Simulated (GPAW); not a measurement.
A computed O K-edge spectrum of one site in a crystal of Hg, Mo and O, with its zero at a photon energy of about 525.1 eV (raw 533.9 eV, less 8.8 eV of added terms; LDA puts this hole about 4 eV below PBE, itself good to a few eV). Method: GPAW, LDA, full core hole (charged cell) in a small cell, dipole transitions, broadening that rises with energy, without spin-orbit coupling.

Energy from the lowest empty level; intensity scaled to a mean of 1 over the first 20 eV:

| E (eV) | intensity |
| --- | --- |
| -2.00 | 0.00 |
| -1.25 | 0.00 |
| -0.50 | 0.28 |
| 0.25 | 2.85 |
| 1.00 | 1.85 |
| 1.75 | 0.75 |
| 2.50 | 0.78 |
| 3.25 | 1.57 |
| 4.00 | 2.17 |
| 4.75 | 1.15 |
| 5.50 | 0.89 |
| 6.25 | 0.90 |
| 7.00 | 0.83 |
| 7.75 | 0.74 |
| 8.50 | 0.75 |
| 9.25 | 0.90 |
| 10.00 | 0.99 |
| 10.75 | 0.89 |
| 11.50 | 0.81 |
| 12.25 | 0.80 |
| 13.00 | 0.76 |
| 13.75 | 0.72 |
| 14.50 | 0.73 |
| 15.25 | 0.73 |
| 16.00 | 0.69 |
| 16.75 | 0.66 |
| 17.50 | 0.69 |
| 18.25 | 0.78 |
| 19.00 | 0.91 |
| 19.75 | 1.01 |
| 20.50 | 1.08 |
| 21.25 | 1.09 |
| 22.00 | 1.04 |
| 22.75 | 0.96 |
| 23.50 | 0.88 |
| 24.25 | 0.80 |
| 25.00 | 0.75 |
| 25.75 | 0.74 |
| 26.50 | 0.75 |
| 27.25 | 0.78 |
| 28.00 | 0.81 |
| 28.75 | 0.84 |
| 29.50 | 0.88 |
| 30.25 | 0.91 |
| 31.00 | 0.94 |
| 31.75 | 0.96 |

Q: Which coordination does this site have?

A K edge sees empty p states; the first features are O p mixed into the empty d states of the Mo neighbours, and the broad ones above probably into the cations' higher empty bands. It is atom 7 of Hg2MoO4 (C2/c), with 1 Mo at 1.74 Å (terminal, site symmetry 1). Its main maxima below 24 eV lie at 0.5 eV (3.18), 3.8 eV (2.28), 10.0 eV (0.99) and 21.0 eV (1.09). A near-edge spectrum doesn't fix the structure by itself; it is matched against candidates. The crystal has 2 inequivalent O sites and not all are shown here, while a measurement adds them all. The holes are only 4.9 Å apart, so the shape is probably not converged with cell size; no larger cell was run here. The mesh is coarse (0.35 Å⁻¹ between points), so small maxima may be mesh ripples. Lifetime broadening is put in by hand, and intensities beyond about 20 eV depend on it and on the partial waves. The structure is a computed Materials Project entry and may be a hypothetical form.

Wall times of the underlying runs (GPAW, LDA, Hg2MoO4, 14 atoms, cutoff 500 eV), all on 4 MPI ranks of Intel Xeon Platinum 8488C (Sapphire Rapids), shared host:

| run | k-mesh | spectrum's k-mesh | empty bands | core hole | wall time |
| --- | --- | --- | --- | --- | --- |
| SCF | 2×2×3 | – | – | – | 39 s |
| core-level spectrum | 3×2×2 | 4×3×3 | 150 | FCH | 2.2 min |

[Hosts, paths, dates, database ids (printed as entryN), source tags and the programs' standing remarks are cut or masked in the printed files.]

[Lists of maxima count a maximum above −3 eV only where it reaches 4 % of the highest in the window and stands out from its surroundings by 2 % of it (1.5 % where it reaches 55 %); shoulders and weaker maxima are passed over, and of the rest the first, up to two pre-edge ones and the few strongest are named.]
